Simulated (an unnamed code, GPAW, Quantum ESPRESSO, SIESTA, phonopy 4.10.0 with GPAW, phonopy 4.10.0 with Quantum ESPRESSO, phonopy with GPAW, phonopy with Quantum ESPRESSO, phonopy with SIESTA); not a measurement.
# NaCl (Fm-3m): zone-centre modes from displaced atoms

Is this structure of NaCl (Fm-3m) stable at the zone centre, and do the programs agree?

Method: DFT LDA, plane waves, GBRV ultrasoft pseudopotentials (first level), in Quantum ESPRESSO 7.5.

Report form: the programs' logs are mostly left out.

The database entry behind the starting cell differs from later determinations by our own check (an axis about 0.4 % short against later determinations), so it need not match the best structure at ambient conditions.

## 1. The structure

Symmetry: Fm-3m, No. 225, cubic system. Conventional cell: a = 5.620 Å, b = 5.620 Å, c = 5.620 Å, α = 90.00°, β = 90.00°, γ = 90.00°. Nearest to Na lie 6 Cl at 2.81 Å. Nearest to Cl lie 6 Na at 2.81 Å. Farther neighbours and most contacts between anions are not listed.

## 2. A probe with smearing

A cheap run with smearing and empty bands tells whether the crystal has a gap, which sets the smearing width and the k meshes later on.

This step: DFT LDA, scalar-relativistic, plane waves, PAW; PAW set soft_1 (unnamed code).

input.yaml reads:

```yaml
crystal:
  lattice:
    - [0.0, 2.81, 2.81]
    - [2.81, 0.0, 2.81]
    - [2.81, 2.81, 0.0]
  atoms:
    - { symbol: Na, position: [0.0, 0.0, 0.0] }
    - { symbol: Cl, position: [0.5, 0.5, 0.5] }
kpoints:
  mp_grid: { grid: [6, 6, 6] }
hamiltonian:
  xc: lda
  pseudopotentials: { kind: paw, paw: { folder: soft_1 }, xc_functional: pbe }
scf:
  occupations: { method: gaussian, width: 0.1 }
output:
  forces: true
  stress: true
  eigenvalues: true
```

The run is started by

```
$ dft run input.yaml --threads 4 --pin off --max-ram 9216MiB --backend cpu --events-out ev --progress --plain --runs-dir out
```

Wall time 2.5 s (4 threads of Intel Xeon at 2.50GHz (Skylake/Cascade Lake), shared host); peak memory 0.28 GiB.

Worked out from the results:

```
pressure          : -2.216 GPa
gap on the k-mesh : 4.734 eV
volume per atom   : 22.19 Å³
```

A gap of 4.7 eV opens on this mesh, so the crystal is taken as an insulator; the start stands at -2.2 GPa.

## 3. The level's own cell, Quantum ESPRESSO LDA

A level has its own equilibrium cell, which is sought here; levels that aren't relaxed below take the first one's cell. Plane waves with GBRV ultrasoft potentials: the basis doesn't move with the atoms and converges with the cutoff.

This step: DFT LDA, plane waves, GBRV ultrasoft pseudopotentials (Quantum ESPRESSO 7.5).

relax.py reads:

```python
import os
import numpy as np
from ase.io import read, write
from ase.calculators.espresso import Espresso, EspressoProfile
from ase.constraints import FixSymmetry
from ase.optimize import BFGS
from ase.filters import FrechetCellFilter

def calculator(label):
    return Espresso(profile=EspressoProfile(command='mpirun -n 4 pw.x -nk 4', pseudo_dir=os.path.abspath('pseudo')), directory=label,
                    pseudopotentials={'Na': 'Na.upf', 'Cl': 'Cl.upf'}, kpts=(6, 6, 6),
                    input_data=dict(ecutwfc=61.0, ecutrho=366.0, occupations='smearing', smearing='gaussian', degauss=0.002, conv_thr=1e-10,
                                    mixing_beta=0.7, electron_maxstep=200, tprnfor=True, tstress=True))

atoms = read('POSCAR')
atoms.set_constraint(FixSymmetry(atoms, symprec=1e-3))
atoms.calc = calculator('relax')
opt = BFGS(FrechetCellFilter(atoms), trajectory='relax.traj')
if not opt.run(fmax=0.002, steps=80):
    raise RuntimeError('relaxation not converged')
print('cell', atoms.cell.cellpar().round(4), 'volume per atom', round(atoms.get_volume() / len(atoms), 4))
```

POSCAR reads:

```
Na Cl
 1.0000000000000000
     0.0000000000000000    2.8100000000000001    2.8100000000000001
     2.8100000000000001    0.0000000000000000    2.8100000000000001
     2.8100000000000001    2.8100000000000001    0.0000000000000000
 Na  Cl 
   1   1
Direct
  0.0000000000000000  0.0000000000000000 -0.0000000000000000
  0.5000000000000000  0.5000000000000000  0.5000000000000000
```

The run is started by

```
$ python relax.py
```

The steps of the relaxation:

```
step  energy less that of the first step (eV)  volume (Å³)
   1                                   0.0000        44.38
   2                                  -0.0035        44.10
   3                                  -0.0233        40.63
   4                                  -0.0236        41.02
   5                                  -0.0236        40.99
```

```
conventional cell, symmetrised  before  after  change
                         a (Å)   5.620  5.473  -2.6 %
                         b (Å)   5.620  5.473  -2.6 %
                         c (Å)   5.620  5.473  -2.6 %
              volume (Å³/atom)   22.19  20.49  -7.6 %
```

The relaxed structure:

```
CELL_PARAMETERS angstrom
0.00000 2.73652 2.73652
2.73652 0.00000 2.73652
2.73652 2.73652 0.00000
ATOMIC_POSITIONS crystal
Na 0.00000 0.00000 0.00000
Cl 0.50000 0.50000 0.50000
```

Worked out from the results:

```yaml
volume_per_atom: 20.49 Å³
```

The cutoff is raised for this step, since the stress converges more slowly than the forces and a low one would shrink the cell.

## 4. Displaced cells, Quantum ESPRESSO LDA (own cell)

At the zone centre all cells move alike, so single atoms of the unit cell are moved, by 0.02 Å along the few directions that symmetry leaves unlike.

forces.py reads:

```python
import os
import numpy as np
from ase.io import read, write
from ase.calculators.espresso import Espresso, EspressoProfile
from glob import glob

def calculator(label):
    return Espresso(profile=EspressoProfile(command='mpirun -n 4 pw.x -nk 4', pseudo_dir=os.path.abspath('pseudo')), directory=label,
                    pseudopotentials={'Na': 'Na.upf', 'Cl': 'Cl.upf'}, kpts=(6, 6, 6),
                    input_data=dict(ecutwfc=45.0, ecutrho=270.0, occupations='smearing', smearing='gaussian', degauss=0.002, conv_thr=1e-10,
                                    mixing_beta=0.7, electron_maxstep=200, tprnfor=True, tstress=False))

forces = []
for name in sorted(glob('POSCAR-*')):
    atoms = read(name, format='vasp')
    atoms.calc = calculator(name.replace('POSCAR', 'disp'))
    forces.append(atoms.get_forces())
    print(name, 'energy', round(atoms.get_potential_energy(), 6), 'eV  largest force', round(float(abs(forces[-1]).max()), 5), 'eV/A', flush=True)
np.save('forces.npy', np.array(forces))
```

POSCAR reads:

```
Na Cl
 1.0000000000000000
     0.0000000000000000    2.7365203999999999    2.7365203999999999
     2.7365203999999999    0.0000000000000000    2.7365203999999999
     2.7365203999999999    2.7365203999999999    0.0000000000000000
 Na  Cl 
   1   1
Direct
  0.0000000000000000  0.0000000000000000 -0.0000000000000000
  0.5000000000000000  0.5000000000000000  0.5000000000000000
```

displace.py reads:

```python
import phonopy
from phonopy.interface.calculator import read_crystal_structure, write_supercells_with_displacements

cell, info = read_crystal_structure('POSCAR', interface_mode='vasp')
ph = phonopy.Phonopy(cell, supercell_matrix=[1, 1, 1], primitive_matrix='P')
ph.generate_displacements(distance=0.02)
write_supercells_with_displacements('vasp', ph.supercell, ph.supercells_with_displacements)
ph.save('phonopy_disp.yaml')
print(len(ph.supercells_with_displacements), 'displaced supercells of', len(ph.supercell), 'atoms')
```

The run is started by

```
$ python displace.py
$ python forces.py
```

Hardware: 4 MPI ranks.

The largest force component is 0.026 eV/Å. The forces are taken at 45 Ry, well under the cutoff of the relaxation, so they carry a larger basis error.

## 5. Force constants by phonopy, Quantum ESPRESSO LDA (own cell)

Forces over shifts give the constants, symmetry fills in the rest, and the drift of the forces is removed so that the acoustic modes vanish at Γ.

phonons.py reads:

```python
import numpy as np
import phonopy

ph = phonopy.load('phonopy_disp.yaml', produce_fc=False, is_nac=False)
f = np.load('forces.npy')
ph.forces = f - f.mean(axis=1, keepdims=True)
ph.produce_force_constants()
ph.symmetrize_force_constants()
ph.run_qpoints([[0, 0, 0]])
print('THz', np.round(ph.qpoints.frequencies[0], 3))
ph.set_irreps([0, 0, 0], degeneracy_tolerance=0.05)
ph.show_irreps()
```

The run is started by

```
$ python phonons.py
```

Worked out from the results:

* highest optical zone-centre mode (no LO-TO term): 189.1 cm⁻¹
* lowest optical zone-centre mode: 189.1 cm⁻¹

No LO-TO term; unit eigenvectors of the mass-weighted matrix. The modes at Γ (shares of kinetic energy by element, %):

```
mode  frequency (cm⁻¹)  symmetry  Na %  Cl %
   1               0.0       T1u    39    61
   2               0.0       T1u    39    61
   3               0.0       T1u    39    61
   4             189.1       T1u    61    39
   5             189.1       T1u    61    39
   6             189.1       T1u    61    39
```

Displacements in mode 4 (189.1 cm⁻¹), the largest set to 1:
```
Na1  0.00  0.00  1.00
Cl2  0.00  0.00 -0.65
```

The lowest optical mode at Γ lies at 189 cm⁻¹.

## 6. The level's own cell, GPAW LDA

A level has its own equilibrium cell, which is sought here; levels that aren't relaxed below take the first one's cell. Plane waves don't move with the atoms and converge with the cutoff; the PAW setups add fixed atomic parts.

This step: DFT LDA, scalar-relativistic, plane waves, GPAW PAW setups (GPAW 26.7.0).

relax.py reads:

```python
import os
import numpy as np
from ase.io import read, write
from gpaw import GPAW, PW, FermiDirac
from ase.constraints import FixSymmetry
from ase.optimize import BFGS
from ase.filters import FrechetCellFilter

def calculator(label):
    return GPAW(mode=PW(850), xc='LDA', kpts={'size': (8, 8, 8), 'gamma': True}, occupations=FermiDirac(0.01),
                convergence={'forces': 1e-4, 'density': 1e-7}, maxiter=200, txt=label + '.txt')

atoms = read('POSCAR')
atoms.set_constraint(FixSymmetry(atoms, symprec=1e-3))
atoms.calc = calculator('relax')
opt = BFGS(FrechetCellFilter(atoms), trajectory='relax.traj')
if not opt.run(fmax=0.002, steps=80):
    raise RuntimeError('relaxation not converged')
print('cell', atoms.cell.cellpar().round(4), 'volume per atom', round(atoms.get_volume() / len(atoms), 4))
```

POSCAR is that of step 4.

The run is started by

```
$ mpirun -n 4 gpaw python relax.py
```

Little changed from the start: no atom moved by 0.005 Å and no cell edge by 0.1 %.

Its volume is that of the first level within 0.05 %. The cutoff is raised for this step, since the stress converges more slowly than the forces and a low one would shrink the cell.

## 7. Displaced cells, GPAW LDA (own cell)

forces.py reads:

```python
import os
import numpy as np
from ase.io import read, write
from gpaw import GPAW, PW, FermiDirac
from glob import glob
from ase.parallel import parprint, world

def calculator(label):
    return GPAW(mode=PW(650), xc='LDA', kpts={'size': (8, 8, 8), 'gamma': True}, occupations=FermiDirac(0.01),
                convergence={'forces': 1e-4, 'density': 1e-7}, maxiter=200, txt=label + '.txt')

forces = []
for name in sorted(glob('POSCAR-*')):
    atoms = read(name, format='vasp')
    atoms.calc = calculator(name.replace('POSCAR', 'disp'))
    forces.append(atoms.get_forces())
    parprint(name, 'energy', round(atoms.get_potential_energy(), 6), 'eV  largest force', round(float(abs(forces[-1]).max()), 5), 'eV/A', flush=True)
if world.rank == 0:
    np.save('forces.npy', np.array(forces))
```

POSCAR is that of step 6.

displace.py is that of step 4.

The run is started by

```
$ python displace.py
$ mpirun -n 4 gpaw python forces.py
```

Worked out from the results:

```
net force left over, by displaced cell : 0, 0 eV/Å
```

The largest force component is 0.026 eV/Å. The forces are taken at 650 eV, well under the cutoff of the relaxation, so they carry a larger basis error.

## 8. Force constants by phonopy, GPAW LDA (own cell)

phonons.py is that of step 5.

The run is started by

```
$ python phonons.py
```

Worked out from the results:

- highest optical zone-centre mode (no LO-TO term): 188.1 cm⁻¹
- lowest optical zone-centre mode: 188.1 cm⁻¹

No LO-TO term; unit eigenvectors of the mass-weighted matrix. The modes at Γ (shares of kinetic energy by element, %):

```
mode  frequency (cm⁻¹)  symmetry  Na %  Cl %
   1               0.0       T1u    39    61
   2               0.0       T1u    39    61
   3               0.0       T1u    39    61
   4             188.1       T1u    61    39
   5             188.1       T1u    61    39
   6             188.1       T1u    61    39
```

The highest optical mode goes from 189.1 cm⁻¹ in the first level to 188.1 cm⁻¹ in its own cell, of the same volume.

## 9. The two compared: Quantum ESPRESSO LDA GBRV ultrasoft 45 (own cell) and GPAW LDA 650 (own cell)

Modes are matched by rank at each shared wavevector, so modes of unlike symmetry can be paired where their order differs.

Worked out from the results:

- root-mean-square difference: 0.97 cm⁻¹
- largest difference: 0.97 cm⁻¹

Mode numbers are those of the first run; the acoustic modes at Γ are left out. Frequencies side by side, by row:

```
q (reciprocal lattice)  mode  Quantum ESPRESSO LDA GBRV ultrasoft 45 (own cell) (cm⁻¹)  GPAW LDA 650 (own cell) (cm⁻¹)
                 0 0 0     4                                                     189.1                           188.1
                 0 0 0     5                                                     189.1                           188.1
                 0 0 0     6                                                     189.1                           188.1
```

The largest difference on the solved modes is 0.97 cm⁻¹, 0.51 % of the first level's highest frequency.

## 10. The level's own cell, SIESTA LDA DZP

A level has its own equilibrium cell, which is sought here; levels that aren't relaxed below take the first one's cell. Strictly confined atomic orbitals (DZP) keep the basis small; forces then carry an error of the basis and a ripple from the real-space grid.

This step: DFT LDA, numerical atomic orbitals (DZP), PseudoDojo norm-conserving pseudopotentials converted to PSML (SIESTA 5.4.2).

relax.py reads:

```python
import os
import numpy as np
from ase.io import read, write
from ase.units import Rydberg
from ase.calculators.siesta import Siesta
from ase.calculators.siesta.parameters import Species
from ase.constraints import FixSymmetry
from ase.optimize import BFGS
from ase.filters import FrechetCellFilter

def calculator(label):
    return Siesta(label='siesta', directory=label, command='mpirun -n 4 siesta < PREFIX.fdf > PREFIX.out', xc='PW92', basis_set='DZP',
                  energy_shift=0.005 * Rydberg, mesh_cutoff=800 * Rydberg, spin='non-polarized', pseudo_path=os.path.abspath('pseudo'), symlink_pseudos=True,
                  species=[Species(symbol=e, basis_set='DZP', pseudopotential=e + '.psml') for e in ['Na', 'Cl']],
                  fdf_arguments={'kgrid.MonkhorstPack': ['8 0 0 0.0', '0 8 0 0.0', '0 0 8 0.0'], 'SCF.DM.Tolerance': 1e-6, 'MaxSCFIterations': 200, 'SCF.MustConverge': True,
                                 'ElectronicTemperature': '0.01 eV', 'SCF.Mixer.Weight': 0.2, 'SCF.Mixer.History': 8, 'Diag.ParallelOverK': True,
                                 'Grid.CellSampling': ['0.5 0.5 0.0', '0.5 0.0 0.5', '0.0 0.5 0.5']})

atoms = read('POSCAR')
atoms.set_constraint(FixSymmetry(atoms, symprec=1e-3))
atoms.calc = calculator('relax')
opt = BFGS(FrechetCellFilter(atoms), trajectory='relax.traj')
if not opt.run(fmax=0.002, steps=80):
    raise RuntimeError('relaxation not converged')
print('cell', atoms.cell.cellpar().round(4), 'volume per atom', round(atoms.get_volume() / len(atoms), 4))
```

POSCAR is that of step 7.

The run is started by

```
$ python relax.py
```

No atom moved by 0.005 Å in the relaxation.

Numbers from this step:

```
volume per atom : 20.47 Å³
```

Its volume is 0.1 % below that of the first level.

(Part 1 of 2 ends here.)

[Host names and launcher messages were left out of these logs when they were recorded.]

[Logs are printed without paths, hosts, clocks, repeated set-up lines and the standing remarks that a program may print on its own settings, such as how far it seeks lower states.]

[Hosts, paths, dates, database ids (printed as entryN), source tags and the programs' standing remarks are cut or masked in the printed files.]
